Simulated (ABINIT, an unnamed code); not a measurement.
Two runs on SiO2 (P6_222).

The database entry behind the starting cell is an old determination (1926), so it need not match the best structure at ambient conditions.

```
Si O
1.0
     5.01300    0.00000    0.00000
    -2.50650    4.34139    0.00000
     0.00000    0.00000    5.47000
Si O
3 6
Cartesian
  1.2533 2.1707 1.8233
  -1.2533 2.1707 3.6467
  2.5065 0.0000 0.0000
  -1.0252 3.4861 4.5583
  1.4813 0.8553 0.9117
  0.0000 1.7105 2.7350
  3.5317 0.8553 4.5583
  1.0252 3.4861 0.9117
  2.5065 2.6309 2.7350
```

The cell and positions come from the Crystallography Open Database and are kept as given unless a step says otherwise.

The first (ABINIT, G0W0 on LDA, norm-conserving files, 3×3×2 mesh, 102 bands, screening to 114.3 eV, Godby-Needs plasmon pole) moved the gap on the mesh from 5.37 eV to 8.22 eV.

Question: What gap does the second give (ABINIT, G0W0 on LDA, norm-conserving files, 3×3×2 mesh, 217 bands, screening to 176.9 eV, Godby-Needs plasmon pole)?

8.31 eV, that is +0.08 eV from the first. More bands and a higher cutoff deepen the correlation part, unequally for the two edges.

In the G0W0 run levels were corrected at 2 k points alone, so a gap called «on the mesh» is the least over those, and an edge elsewhere would be missed.

The 3×3×2 mesh is coarse for this cell, which bears on the long-range parts of exchange and screening.

Measured cost of this study's runs, whether or not they are used above (ABINIT, LDA, SiO2, 9 atoms, cutoff 36 Ha), all on 4 MPI ranks of Arm Neoverse V2, shared host:

| run | k-mesh | bands | screening cutoff | frequencies | wall time |
| --- | --- | --- | --- | --- | --- |
| SCF | 6×6×4 | – | – | – | 67 s |
| states at fixed density | 3×3×2 | 237 | – | – | 2.5 min |
| screening | 3×3×2 | 102 | 4.2 Ha | plasmon pole | 48 s |
| G0W0 self-energy | 3×3×2 | 102 | 4.2 Ha | plasmon pole | 10 s |
| screening | 3×3×2 | 217 | 6.5 Ha | plasmon pole | 2.5 min |
| G0W0 self-energy | 3×3×2 | 217 | 6.5 Ha | plasmon pole | 55 s |

Each time is that of one step. Some steps read the files of earlier runs, which need not all be listed here.

[Paths, hosts, dates, memory and timing lines, banners, echoed tables and standing remarks are left out of the program output.]

[Logs are printed without paths, hosts, clocks, repeated set-up lines and the standing remarks that a program may print on its own settings, such as how far it seeks lower states.]

[Runs of the session that timed out or met a known fault of the program may be left out.]

[Hosts, paths, dates, database ids (printed as entryN), source tags and the programs' standing remarks are cut or masked in the printed files.]

[G0W0 gaps are taken among the corrected bands and points alone; a level outside them can change the order at an edge.]

[Where the unnamed code stands beside ABINIT at settings called matched, ABINIT's density can come from a denser mesh and the files from another edition; pairs whose starting gaps differed by over 0.03 eV were left out, so agreement reads better than it is.]
